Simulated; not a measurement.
**LiGaO2 (Pna2_1): the dielectric response by several routes**

How strongly does LiGaO2 (Pna2_1) screen? Routes: perturbation theory, a sum over states and the RPA step of G0W0.

Main program and level: unnamed code; linear response on LDA, plane waves, PAW.

Report form: the programs' logs are mostly left out.

### Step 1. The starting structure

It takes space group Pna2_1 (No. 33, orthorhombic). The conventional cell has a = 5.395 Å, b = 6.367 Å, c = 5.005 Å, α = 90.00°, β = 90.00°, γ = 90.00°. Li has 4 O at 1.92 to 2.02 Å nearest. Ga has 4 O at 1.83 to 1.85 Å nearest. O has 2 Ga at 1.84 to 1.85 Å and 2 Li at 1.97 to 2.02 Å nearest. O has 2 Ga at 1.83 to 1.85 Å and 2 Li at 1.92 to 2.02 Å nearest. Farther neighbours and most contacts between anions are not listed.

The cell and positions come from the Crystallography Open Database and are kept as given unless a step says otherwise.

### Step 2. Response to a homogeneous field

ε∞ sets how strongly the crystal screens. Perturbation theory gives it with local fields and without a sum over empty bands.

This step: dielectric response by perturbation theory, LDA, plane waves, PAW; PAW set soft_1.

File input.yaml:

```yaml
crystal:
  lattice:
    - [5.395, 0.0, 0.0]
    - [0.0, 6.367, 0.0]
    - [0.0, 0.0, 5.005]
  atoms:
    - { symbol: Li, position: [0.418, 0.128, 0.51] }
    - { symbol: Li, position: [0.582, 0.872, 0.01] }
    - { symbol: Li, position: [0.082, 0.628, 0.01] }
    - { symbol: Li, position: [0.918, 0.372, 0.51] }
    - { symbol: Ga, position: [0.08226, 0.12627, 0.0] }
    - { symbol: Ga, position: [0.91774, 0.87373, 0.5] }
    - { symbol: Ga, position: [0.41774, 0.62627, 0.5] }
    - { symbol: Ga, position: [0.58226, 0.37373, 0.0] }
    - { symbol: O, position: [0.0682, 0.1117, 0.3695] }
    - { symbol: O, position: [0.9318, 0.8883, 0.8695] }
    - { symbol: O, position: [0.4318, 0.6117, 0.8695] }
    - { symbol: O, position: [0.5682, 0.3883, 0.3695] }
    - { symbol: O, position: [0.4069, 0.1376, 0.8937] }
    - { symbol: O, position: [0.5931, 0.8624, 0.3937] }
    - { symbol: O, position: [0.0931, 0.6376, 0.3937] }
    - { symbol: O, position: [0.9069, 0.3624, 0.8937] }
kpoints:
  mp_grid: { grid: [4, 4, 4] }
hamiltonian:
  xc: lda
  pseudopotentials: { kind: paw, paw: { folder: soft_1 }, xc_functional: pbe }
scf:
  occupations: { method: fixed }
dielectric: {}
```

Started as:

```console
> dft run input.yaml --threads 3 --pin off --max-ram 92160MiB --backend cuda --events-out ev --progress --plain --runs-dir out --devices 1 --max-vram 13GiB
```

Run time: 51 s. Hardware: 1 × NVIDIA H100 80GB HBM3 (shared by 6 runs) with 3 threads of AMD EPYC 7R13 (Zen 3), shared host; peak memory 3.1 GiB.

Numbers from this step:

- stated error of ε∞: 0.012

One over ε∞ averages 0.30, somewhat over the quarter of exact exchange in PBE0.

High-frequency dielectric tensor:

```
3.37 0.00 0.00
0.00 3.24 0.00
0.00 0.00 3.34
```

Born effective charge (e), principal values of the symmetric part by kind of site:

```tsv
atom	atoms with these values	low	middle	high	mean
Li1	4	0.98	1.03	1.06	1.02
Ga5	4	2.51	2.68	2.77	2.65
O9	4	-2.42	-1.67	-1.41	-1.83
O13	4	-2.42	-1.65	-1.45	-1.84
```

In full for Ga5:

```
 2.73 -0.27 -0.05
 0.21  2.51 -0.26
 0.13  0.23  2.72
```

### Step 3. Independent-particle spectrum

The independent-particle spectrum shows where the oscillator strength lies, before excitons and local fields.

This step: independent-particle optics on LDA, plane waves, PAW; PAW set soft_1.

Changes to input.yaml since step 2:

```diff
@@ -23,3 +23,3 @@
 kpoints:
-  mp_grid: { grid: [4, 4, 4] }
+  mp_grid: { grid: [4, 4, 6] }
 hamiltonian:
@@ -29,2 +29,4 @@
   occupations: { method: fixed }
-dielectric: {}
+  n_extra_bands: 117
+output:
+  optics: { e_range: [0, 25], de: 0.1, sigma: 0.2 }
```

It took 90 s on 1 × NVIDIA H100 80GB HBM3 (shared by 6 runs) with 3 threads; peak memory 3.6 GiB.

This step gave:

```yaml
eps_infinity_without_local_fields_xx_yy_zz: 3.549, 3.495, 3.520
electrons_in_the_f_sum_xx_yy_zz: 56.80, 56.77, 56.93
bands_in_the_explicit_sum_the_static_value_is_completed_to_all_bands: 173
```

The sum gives ε∞ = 3.55, 3.49 and 3.52 without local fields.

The ε₂ has structure finer than the step of the table below, so its rows give means over 0.5 eV, whole bins alone (the curve runs from 0 to 25 eV). Peaks (eV: height): xx 6.40: 2.56, 9.00: 3.86, 14.90: 3.12; yy 6.40: 2.60, 8.90: 3.11, 10.90: 3.34, 14.70: 3.32; zz 6.50: 2.42, 9.30: 3.37, 10.30: 3.17, 12.60: 3.54.

Independent particles, no local fields, Gaussian width 0.2 eV. The ε₂ by photon energy; means over each step:

```tsv
photon energy (eV)	xx	yy	zz
2.5	0	0	0
3.0	0.0117	0.00685	0.0147
3.5	0.446	0.364	0.453
4.0	1.00	0.905	0.982
4.5	1.22	1.14	1.21
5.0	1.38	1.33	1.37
5.5	1.58	1.56	1.57
6.0	2.07	2.05	1.96
6.5	2.50	2.49	2.33
7.0	2.15	1.98	1.93
7.5	2.07	2.17	2.09
8.0	2.50	2.18	2.73
8.5	3.11	2.72	3.23
9.0	3.73	3.05	3.24
9.5	3.26	2.73	3.13
10.0	3.37	2.72	2.84
10.5	2.86	3.08	2.96
11.0	2.66	3.28	2.70
11.5	2.46	3.17	2.42
12.0	2.52	3.13	2.93
12.5	2.90	3.12	3.46
13.0	2.70	3.07	3.20
13.5	2.68	2.60	2.51
14.0	2.77	2.53	2.39
14.5	2.90	3.08	2.48
15.0	2.97	2.85	2.34
15.5	2.34	2.23	2.24
16.0	1.75	1.88	1.87
16.5	1.63	1.62	1.83
17.0	1.52	1.37	1.65
17.5	1.32	1.12	1.31
18.0	1.02	1.04	1.19
18.5	0.873	0.876	1.01
19.0	0.786	0.803	0.859
19.5	0.771	0.792	0.758
20.0	0.729	0.737	0.649
20.5	0.601	0.646	0.599
21.0	0.445	0.498	0.554
21.5	0.467	0.480	0.563
22.0	0.498	0.452	0.550
22.5	0.407	0.399	0.547
23.0	0.395	0.419	0.533
23.5	0.428	0.460	0.488
24.0	0.457	0.478	0.448
24.5	0.445	0.454	0.402
```

The loss function has structure finer than the step of the table below, so its rows give means over 1 eV, whole bins alone (the curve runs from 0 to 25 eV). Peaks (eV: height): xx 20.9: 2.01; yy 21.0: 1.83; zz 20.5: 1.54.

Independent particles, no local fields, Gaussian width 0.2 eV. Table of loss function by photon energy; means over each step:

```tsv
photon energy (eV)	xx	yy	zz
2	0	0	0
3	0.00300	0.00228	0.00339
4	0.0470	0.0438	0.0474
5	0.0709	0.0692	0.0726
6	0.0964	0.0984	0.0978
7	0.137	0.140	0.128
8	0.126	0.137	0.128
9	0.176	0.178	0.187
10	0.238	0.196	0.232
11	0.297	0.222	0.276
12	0.282	0.265	0.239
13	0.313	0.311	0.309
14	0.329	0.352	0.396
15	0.345	0.356	0.422
16	0.536	0.507	0.517
17	0.637	0.695	0.607
18	0.918	0.960	0.827
19	1.24	1.23	1.15
20	1.39	1.34	1.48
21	1.75	1.69	1.44
22	1.38	1.43	1.25
23	1.07	1.01	1.20
24	0.922	0.951	1.13
```

Independent particles, no local fields, Gaussian width 0.2 eV. The ε₁ by photon energy:

```tsv
photon energy (eV)	xx	yy	zz
0.0	3.49	3.43	3.46
0.5	3.50	3.44	3.47
1.0	3.53	3.47	3.50
1.5	3.59	3.53	3.56
2.0	3.68	3.61	3.65
2.5	3.82	3.75	3.79
3.0	4.09	3.99	4.06
3.5	4.65	4.52	4.58
4.0	4.41	4.35	4.36
4.5	4.24	4.22	4.19
5.0	4.18	4.17	4.12
5.5	4.20	4.18	4.11
6.0	4.30	4.22	4.15
6.5	3.58	3.44	3.52
7.0	3.22	3.17	3.38
7.5	3.46	3.28	3.67
8.0	3.86	3.43	3.94
8.5	3.54	3.49	3.00
9.0	2.73	2.75	2.74
9.5	2.10	2.37	1.98
10.0	1.91	2.64	2.19
10.5	1.19	2.41	1.63
11.0	1.45	1.96	1.47
11.5	1.47	1.58	1.75
12.0	1.55	1.47	2.13
12.5	1.52	1.19	1.42
13.0	0.997	0.817	0.539
13.5	1.01	0.449	0.261
14.0	0.885	0.974	0.693
14.5	0.687	0.779	0.478
15.0	-0.0658	-0.403	0.198
15.5	-0.504	-0.337	0.150
16.0	-0.414	-0.412	-0.137
16.5	-0.122	-0.394	0.0343
17.0	-0.280	-0.384	-0.318
17.5	-0.345	-0.251	-0.214
18.0	-0.311	-0.123	-0.153
18.5	-0.106	-0.119	-0.204
19.0	0.00811	0.0599	-0.0295
19.5	0.0753	0.0856	-0.0286
20.0	0.0566	0.0962	0.108
20.5	0.0552	0.0759	0.180
21.0	0.178	0.169	0.272
21.5	0.354	0.291	0.346
22.0	0.328	0.321	0.369
22.5	0.371	0.411	0.399
23.0	0.473	0.493	0.396
23.5	0.529	0.534	0.414
24.0	0.549	0.528	0.437
24.5	0.516	0.505	0.484
25.0	0.563	0.545	0.557
```

### Step 4. RPA screening from the G0W0 run

Now the one-shot GW correction: screening in the RPA, then the self-energy of the levels asked for. This step takes PAW set soft_1 files.

This step: G0W0 on LDA, plane waves, PAW; PAW set soft_1.

Changes to input.yaml since step 3:

```diff
@@ -23,3 +23,3 @@
 kpoints:
-  mp_grid: { grid: [4, 4, 6] }
+  mp_grid: { grid: [4, 2, 4] }
 hamiltonian:
@@ -29,4 +29,7 @@
   occupations: { method: fixed }
-  n_extra_bands: 117
-output:
-  optics: { e_range: [0, 25], de: 0.1, sigma: 0.2 }
+gw:
+  n_empty_bands: 942
+  ecut_chi: 180.0
+  qp_bands: [v4, c4]
+  qp_kpoints: band_edges
+  screening: { model: contour_deformation }
```

Run time: 2.7 min. Hardware: 1 × NVIDIA H100 80GB HBM3 (shared by 6 runs) with 3 threads; peak memory 4.9 GiB.

This step gave:

```yaml
bands_summed: 998
rpa_eps_infinity_on_this_mesh_eigenvalues: 3.190, 3.239, 3.266
plane_waves_in_the_screening_matrix: 929
g0w0_gap_on_the_mesh: 5.613 eV
k_of_the_valence_top: 0, 0, 0
k_of_the_conduction_bottom: 0, 0, 0
starting_gap_on_the_mesh: 3.364 eV
least_direct_g0w0_gap_on_the_computed_points: 5.613 eV
```

The gap on the mesh goes from 3.36 eV to 5.61 eV, a correction of +2.25 eV. Between the two edge states, bare exchange in place of the xc potential would open the gap by 9.97 eV, and correlation takes back 7.72 eV.

Mean over the mesh in bins of 0.25 1/Å. The static inverse dielectric function, diagonal by length of q+G:

```tsv
length of q+G (Å⁻¹)	static inverse dielectric function, diagonal
0.30	0.327
0.53	0.360
0.76	0.402
1.26	0.508
1.52	0.564
1.76	0.617
2.01	0.665
2.51	0.753
2.75	0.787
3.01	0.817
3.25	0.841
3.75	0.879
4.01	0.895
4.25	0.908
4.51	0.920
5.01	0.940
5.25	0.948
5.50	0.956
5.75	0.962
6.25	0.973
6.50	0.977
6.75	0.981
```

### Step 5. The values together

Times are wall times on 1 × NVIDIA H100 80GB HBM3 (shared by 6 runs) with 3 threads of AMD EPYC 7R13 (Zen 3), shared host, good to a factor of about two.

```tsv
method	mesh	ε∞, low	middle	high	mean	time
perturbation theory (local fields and xc kernel)	4×4×4 (response on 64 points)	3.24	3.34	3.37	3.31	51 s
sum over states (no local fields)	4×4×6	3.49	3.52	3.55	3.52	90 s
RPA with local fields, on the GW mesh	4×2×4	3.19	3.24	3.27	3.23	2.7 min
```

### Step 6. What came out

| Property | Result |
| --- | --- |
| perturbation theory (local fields and xc kernel) | 3.24, 3.34, 3.37 |
| sum over states (no local fields) | 3.49, 3.52, 3.55 |
| RPA with local fields, on the GW mesh | 3.19, 3.24, 3.27 |

What this shows: Mean Born effective charge: Li1 1.02, Ga5 2.65, O9 -1.83, O13 -1.84 e. Distinct peaks of the ε₂ (xx) stand at 6.4, 9.0 and 14.9 eV; the one at 9 eV is strongest. The loss function (xx) has its highest peak at 20.9 eV. The sum without local fields gives 3.52 in the mean against 3.31 by perturbation theory; local fields lower ε∞ and the xc kernel gives part of it back, though the sum also carries the error of its own mesh. The RPA values on the 4×2×4 mesh average 0.98 times those of perturbation theory (means 3.23 and 3.31). Without the xc kernel RPA should lie a little lower, and the mean does, by little. LDA usually puts the gap too low, which tends to raise ε∞. Ions are clamped, so the lattice part of the static constant is not in these numbers.

[Paths, hosts, dates, memory and timing lines, banners, echoed tables and standing remarks are left out of the program output.]

[Logs are printed without paths, hosts, clocks, repeated set-up lines and the standing remarks that a program may print on its own settings, such as how far it seeks lower states.]

[Runs of the session that timed out or met a known fault of the program may be left out.]

[Cells called generated may have been cut or substituted from an entry of the Crystallography Open Database or the Materials Project.]

[Hosts, paths, dates, database ids (printed as entryN), source tags and the programs' standing remarks are cut or masked in the printed files.]
